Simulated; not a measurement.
# C: convergence and level of theory in optics

Settings are changed, step by step, from a base run on C.

Method: DFT, PBE, plane-wave PAW, default files, scalar-relativistic, independent-particle optical response without local fields.

Report form: the programs' logs are mostly left out.

## 1. Starting point

The cell holds 2 atoms: 2 C. Cell: a = 2.470 Å, b = 2.470 Å, c = 23.868 Å, α = 90.0°, β = 90.0°, γ = 60.0°. It derives from C. One layer cut from layered C. Vacuum lies along c. The height across the vacuum is the one that the program set for its solve, not the one typed.

## 2. Relaxation

The structure was built or cut out here, so it is relaxed before any spectrum is computed.

This step: DFT, PBE, plane-wave PAW, default files, scalar-relativistic, relaxation.

input.yaml reads:

```yaml
crystal:
  lattice:
    - [2.47, 0.0, 0.0]
    - [1.235, 2.13908275, 0.0]
    - [0.0, 0.0, 16.03395]
  atoms:
    - { symbol: C, position: [0.0, 0.0, 0.49894131] }
    - { symbol: C, position: [0.66666667, 0.66666667, 0.50105869] }
  periodic: [true, true, false]
kpoints:
  mp_grid: { grid: [12, 12, 1] }
scf:
  occupations: { method: fermi_dirac, width: 0.05 }
hamiltonian:
  xc: pbe
  pseudopotentials: { kind: paw }
output:
  forces: true
  stress: true
relax:
  f_tol: 0.02
  max_steps: 50
  cell: {}
```

Command:

```console
> dft run input.yaml --threads 4 --pin off --max-ram 8192MiB --backend cpu --events-out ev --progress --plain --runs-dir out
```

Wall time 2.3 s (4 threads of Arm Neoverse V1, shared host); peak memory 0.34 GiB; 6.8 s of CPU time.

With the open boundary the program solves in a cell lengthened to 23.9 Å along the normal; volumes below are of that cell.

The steps of the relaxation:

```
step  energy less that of the first step (eV)  largest force component (eV/Å)  volume (Å³)
   1                                   0.0000                          0.5703       126.11
   2                                  -0.0088                          0.1855       126.03
   3                                  -0.0101                          0.0093       125.57
   4                                  -0.0101                          0.0000       125.76
  5*                                  -0.0099                          0.0001       125.76
```

Relaxation steps marked * repeat the geometry before them on a plane-wave basis chosen anew for their cell, so energy and pressure can jump there.

The run keeps the 12 symmetry operations that it works with, so distortions that break them were not tested.

```
cell as run  before  after  change
      a (Å)   2.470  2.467  -0.1 %
      b (Å)   2.470  2.467  -0.1 %
```

The atoms that moved most (Å, along periodic axes as changes of fractional coordinates times the final cell, across vacuum about the mean position):

```
atom     dx     dy      dz  length
  C1  0.000  0.000   0.017   0.017
  C2  0.000  0.000  -0.017   0.017
```

Final coordinates:

```xyz
2
Lattice="2.4666 0.0000 0.0000 1.2333 2.1362 0.0000 0.0000 0.0000 23.8679" Properties=species:S:1:pos:R:3
C     0.0000    0.0000    8.0170
C     2.4666    1.4241    8.0170
```

The relaxation ends with a largest force component of 5.1e-5 eV/Å.

## 3. Spectrum

With the density converged, the vertical transitions are summed over the zone.

This step: DFT, PBE, plane-wave PAW, default files, scalar-relativistic, independent-particle optical response without local fields.

input.yaml reads:

```yaml
crystal:
  lattice:
    - [2.4666357225, 0.0, 0.0]
    - [1.2333178612, 2.1361691975, 0.0]
    - [0.0, 0.0, 15.0]
  atoms:
    - { symbol: C, position: [0.0, 0.0, 0.5000001005] }
    - { symbol: C, position: [0.6666666667, 0.6666666667, 0.4999998995] }
kpoints:
  mp_grid: { grid: [16, 16, 1] }
scf:
  occupations: { method: fermi_dirac, width: 0.1 }
hamiltonian:
  xc: pbe
  pseudopotentials: { kind: paw }
output:
  optics:
    e_range: [0, 10]
    de: 0.05
    sigma: 0.05
    drude_damping: 0.03
    nscf_kmesh: { grid: [30, 30, 1] }
    bands: { spectra_wanted_up_to: 10 }
```

It took 8.8 s on 4 threads; peak memory 0.88 GiB.

This step gave:

- strongest absorbance peak: 4.042 eV
- peak absorbance: 13.88 %
- bands summed: 17
- spectra valid up to: 15.88 eV
- program's estimate of the k-sum error in Im epsilon: 0.16 %
- electrons in the f-sum: 6.216

Absorbance of the free sheet, E ∥ x or y against photon energy; read off at these points:

photon energy (eV), absorbance of the free sheet, E ∥ x or y (%) and a bar:
```
    0.500        2.0 ####
    0.750        2.2 ####
    1.000        2.4 #####
    1.250        2.5 #####
    1.500        2.6 #####
    1.750        2.7 #####
    2.000        2.9 ######
    2.250        3.1 ######
    2.500        3.3 #######
    2.750        3.6 ########
    3.000        4.1 #########
    3.250        4.7 ##########
    3.500        5.6 ############
    3.750        7.1 ###############
    4.000       12.7 ###########################
    4.050       13.8 ##############################
    4.250        7.5 ################
    4.500        5.2 ###########
    4.750        3.9 ########
    5.000        3.1 ######
    5.250        2.5 #####
    5.500        2.1 ####
    5.750        1.7 ###
    6.000        1.4 ###
    6.250        1.2 ##
    6.500        1.1 ##
    6.750        0.9 ##
    7.000        0.8 #
    7.250        0.7 #
    7.500        0.6 #
    7.750        0.5 #
    8.000        0.5 #
    8.250        0.4 
    8.500        0.4 
    8.750        0.3 
    9.000        0.3 
    9.250        0.3 
    9.500        0.2 
    9.750        0.2 
   10.000        0.2
```

The absorbance of the free sheet, E ∥ x or y has its highest peak at 4.05 eV.

## 4. Settings drawn wide

The geometry of step 3 again, with the occupations, the smearing width and the cutoff changed.

A run with unusual but legal settings.

Edit input.yaml of step 3 so:

```diff
@@ -11,3 +11,3 @@
 scf:
-  occupations: { method: fermi_dirac, width: 0.1 }
+  occupations: { method: cold, width: 0.025 }
 hamiltonian:
@@ -23 +23,3 @@
     bands: { spectra_wanted_up_to: 10 }
+basis:
+  ecutwfc: "800 eV"
```

It took 18 s on 4 threads; peak memory 1 GiB.

Read-outs, printed or worked out from the files:

- bands summed: 13
- spectra valid up to: 14.04 eV
- program's estimate of the k-sum error in Im epsilon: 0.13 %
- electrons in the f-sum: 5.484

The absorbance of the free sheet has structure finer than the step of the table below, so its rows give means over 0.5 eV, whole bins alone (the curve runs from 0.3 to 10 eV). Peaks (eV: height): base run 4.05: 13.8; settings drawn wide 4.05: 13.8.

The runs together. Absorbance of the free sheet against photon energy; means over each step:

```
photon energy (eV)  base run (%)  settings drawn wide (%)
               1.0          2.35                     2.38
               1.5          2.56                     2.56
               2.0          2.86                     2.86
               2.5          3.33                     3.33
               3.0          4.12                     4.12
               3.5          5.70                     5.70
               4.0          9.84                     9.84
               4.5          5.33                     5.33
               5.0          3.12                     3.12
               5.5          2.07                     2.07
               6.0          1.46                     1.46
               6.5          1.06                     1.06
               7.0         0.794                    0.793
               7.5         0.605                    0.604
               8.0         0.468                    0.467
               8.5         0.367                    0.366
               9.0         0.291                    0.290
               9.5         0.233                    0.233
```

The strongest peak stays at 4.04 eV, at 2.1 times the base run's time.

## 5. Sum at the mesh points, 29×29×1

Without k·p interpolation the sum runs over the mesh points alone, as most programs do it; it is cheaper and noisier.

input.yaml, the sections that differ from step 4:

```yaml
scf:
  occupations: { method: fermi_dirac, width: 0.1 }
output:
  optics:
    e_range: [0, 10]
    de: 0.05
    sigma: 0.05
    drude_damping: 0.03
    nscf_kmesh: { grid: [29, 29, 1] }
    kdotp_interpolation: "off"
    bands: { spectra_wanted_up_to: 10 }
# crystal, kpoints, hamiltonian: as in step 4
# basis: removed
```

It took 4.1 s on 4 threads; peak memory 0.36 GiB; 15 s of CPU time.

Numbers from this step:

| Property | Result |
| --- | --- |
| bands summed | 17 |
| spectra valid up to | 16.07 eV |
| electrons in the f-sum | 6.212 |

The sum runs over mesh points 0.10 Å⁻¹ apart with no interpolation, so peaks are partly noise of the mesh, and the Drude plasma energy, a sum over the Fermi surface, isn't converged.

The absorbance of the free sheet has structure finer than the step of the table below, so its rows give means over 0.25 eV, whole bins alone (the curve runs from 0.3 to 10 eV). Peaks (eV: height): base run 4.050: 13.8; sum at the mesh points, 29×29×1 0.600: 16.7, 1.600: 16.1, 2.800: 12.6, 3.600: 24.2, 4.000: 18.3, 4.150: 16.6, 4.400: 14.0.

The runs together. Table of absorbance of the free sheet by photon energy; means over each step:

```
photon energy (eV)  base run (%)  sum at the mesh points, 29×29×1 (%)
              0.50          1.95                                 3.91
              0.75          2.22                                 2.99
              1.00          2.35                              0.00856
              1.25          2.45                                 1.31
              1.50          2.56                                 5.55
              1.75          2.69                                 1.61
              2.00          2.85                                 1.50
              2.25          3.06                                 1.91
              2.50          3.32                                 4.65
              2.75          3.65                                 5.87
              3.00          4.10                                 1.54
              3.25          4.71                                 2.07
              3.50          5.62                                 7.75
              3.75          7.25                                 6.89
              4.00          11.3                                 9.43
              4.25          7.77                                 7.00
              4.50          5.20                                 5.24
              4.75          3.92                                 5.23
              5.00          3.09                                 1.98
              5.25          2.50                                 2.00
              5.50          2.06                                 3.01
              5.75          1.72                                0.496
              6.00          1.45                                 2.82
              6.25          1.23                                0.531
              6.50          1.06                                0.974
              6.75         0.912                                 1.17
              7.00         0.791                                0.530
              7.25         0.689                                0.780
              7.50         0.603                                0.974
              7.75         0.529                               0.0841
              8.00         0.467                                0.409
              8.25         0.413                                0.712
              8.50         0.366                                0.184
              8.75         0.325                                0.441
              9.00         0.290                                0.350
              9.25         0.259                               0.0853
              9.50         0.232                                0.169
              9.75         0.209                                0.440
```

## 6. A changed input

In this try the input is made faulty on purpose, to show what that does.

input.yaml, the sections that differ from step 5:

```yaml
scf:
  occupations: { method: fermi_dirac, width: 0.1 }
  max_iter: 60
output:
  optics:
    e_range: [0, 10]
    de: 0.05
    sigma: 0.05
    drude_damping: 0.03
    nscf_kmesh: { grid: [30, 30, 1] }
    bands: { spectra_wanted_up_to: 10 }
    CSHIFT: 2000
# crystal, kpoints, hamiltonian: as in step 5
```

Elapsed: 0.02 s, on 4 threads; peak memory 0.023 GiB.

The run ended with an error.

The program's message: “Error: YAML parse error: error: line 25 column 5: unknown field `CSHIFT`, expected one of e_range, de, sigma, scheme, scissors, drude_damping, nscf_kmesh, kdotp_interpolation, bands, direct_gap_floor, …”

The change that led to it: output.optics.CSHIFT = 2000.

The cure is to go back to the base run's input.

## 7. Uniaxial strain, x -4.0 %

Deforming the cell changes overlaps and with them gaps and oscillator strengths.

Edit input.yaml of step 6 so:

```diff
@@ -2,4 +2,4 @@
   lattice:
-    - [2.4666357225, 0.0, 0.0]
-    - [1.2333178612, 2.1361691975, 0.0]
+    - [2.3679702936, 0.0, 0.0]
+    - [1.1839851468, 2.1361691975, 0.0]
     - [0.0, 0.0, 15.0]
@@ -9,6 +9,5 @@
 kpoints:
-  mp_grid: { grid: [16, 16, 1] }
+  mp_grid: { grid: [17, 17, 1] }
 scf:
   occupations: { method: fermi_dirac, width: 0.1 }
-  max_iter: 60
 hamiltonian:
@@ -24,2 +23 @@
     bands: { spectra_wanted_up_to: 10 }
-    CSHIFT: 2000
```

It took 23 s on 4 threads; peak memory 1 GiB; 88 s of CPU time.

Numbers from this step:

- strongest absorbance peak: 3.986 eV
- peak absorbance: 14.48 %
- spectra valid up to: 16.26 eV
- program's estimate of the k-sum error in Im epsilon: 0.16 %
- electrons in the f-sum: 6.192

The atoms keep their fractional positions in the strained cell; they aren't relaxed.

The strongest peak goes from 4.04 to 3.99 eV, at 2.6 times the base run's time.

## 8. Functional r2SCAN

r2SCAN is a meta-GGA; through the kinetic-energy density it tends to open gaps somewhat over a GGA.

This step: DFT, r2SCAN, plane-wave PAW, default files, scalar-relativistic, independent-particle optical response without local fields.

input.yaml, the sections that differ from step 7:

```yaml
crystal:
  lattice:
    - [2.4666357225, 0.0, 0.0]
    - [1.2333178612, 2.1361691975, 0.0]
    - [0.0, 0.0, 15.0]
  atoms:
    - { symbol: C, position: [0.0, 0.0, 0.5000001005] }
    - { symbol: C, position: [0.6666666667, 0.6666666667, 0.4999998995] }
kpoints:
  mp_grid: { grid: [16, 16, 1] }
hamiltonian:
  xc: r2scan
  pseudopotentials: { kind: paw }
# scf, output: as in step 7
```

Run time: 17 s. Hardware: 4 threads; peak memory 0.96 GiB; 64 s of CPU time.

Read-outs, printed or worked out from the files:

- strongest absorbance peak: 4.311 eV
- peak absorbance: 13.94 %
- bands summed: 16
- spectra valid up to: 15.93 eV
- program's estimate of the k-sum error in Im epsilon: 0.18 %
- electrons in the f-sum: 6.469

The absorbance of the free sheet has structure finer than the step of the table below, so its rows give means over 0.5 eV, whole bins alone (the curve runs from 0.3 to 10 eV). Peaks (eV: height): base run 4.05: 13.8; functional r2SCAN 4.30: 13.9.

The runs together. Table of absorbance of the free sheet by photon energy; means over each step:

```
photon energy (eV)  base run (%)  functional r2SCAN (%)
               1.0          2.35                   2.33
               1.5          2.56                   2.52
               2.0          2.86                   2.77
               2.5          3.33                   3.15
               3.0          4.12                   3.76
               3.5          5.70                   4.81
               4.0          9.84                   7.49
               4.5          5.33                   8.91
               5.0          3.12                   4.26
               5.5          2.07                   2.73
               6.0          1.46                   1.90
               6.5          1.06                   1.38
               7.0         0.794                   1.03
               7.5         0.605                  0.785
               8.0         0.468                  0.610
               8.5         0.367                  0.480
               9.0         0.291                  0.382
               9.5         0.233                  0.308
```

The strongest peak goes from 4.04 to 4.31 eV, at 1.9 times the base run's time.

## 9. Results

* strongest absorbance peak: 4.04 eV
* peak absorbance: 13.9 %

What this shows: In the base run the highest peak of the absorbance, the carriers’ rise at the lowest energies apart, is 13.9 % of normally incident light, at 4.04 eV (E ∥ x, up to 10 eV). The carriers' damping of 0.03 eV is typed, not computed; it shapes the response at the lowest energies. In the base run the cell is 15.0 Å high, and the in-plane polarisability is (ε − 1) times that height over 4π; a run in another cell uses its own height. The bands touch at points that the ground state's mesh misses, so this is a semimetal, and its carriers come from the smearing. The Fermi-Dirac width of 0.1 eV acts as an electron temperature of 1200 K in the carriers' term.

[Logs are printed without paths, hosts, clocks, repeated set-up lines and the standing remarks that a program may print on its own settings, such as how far it seeks lower states.]

[Hosts, paths, dates, database ids (printed as entryN), source tags and the programs' standing remarks are cut or masked in the printed files.]
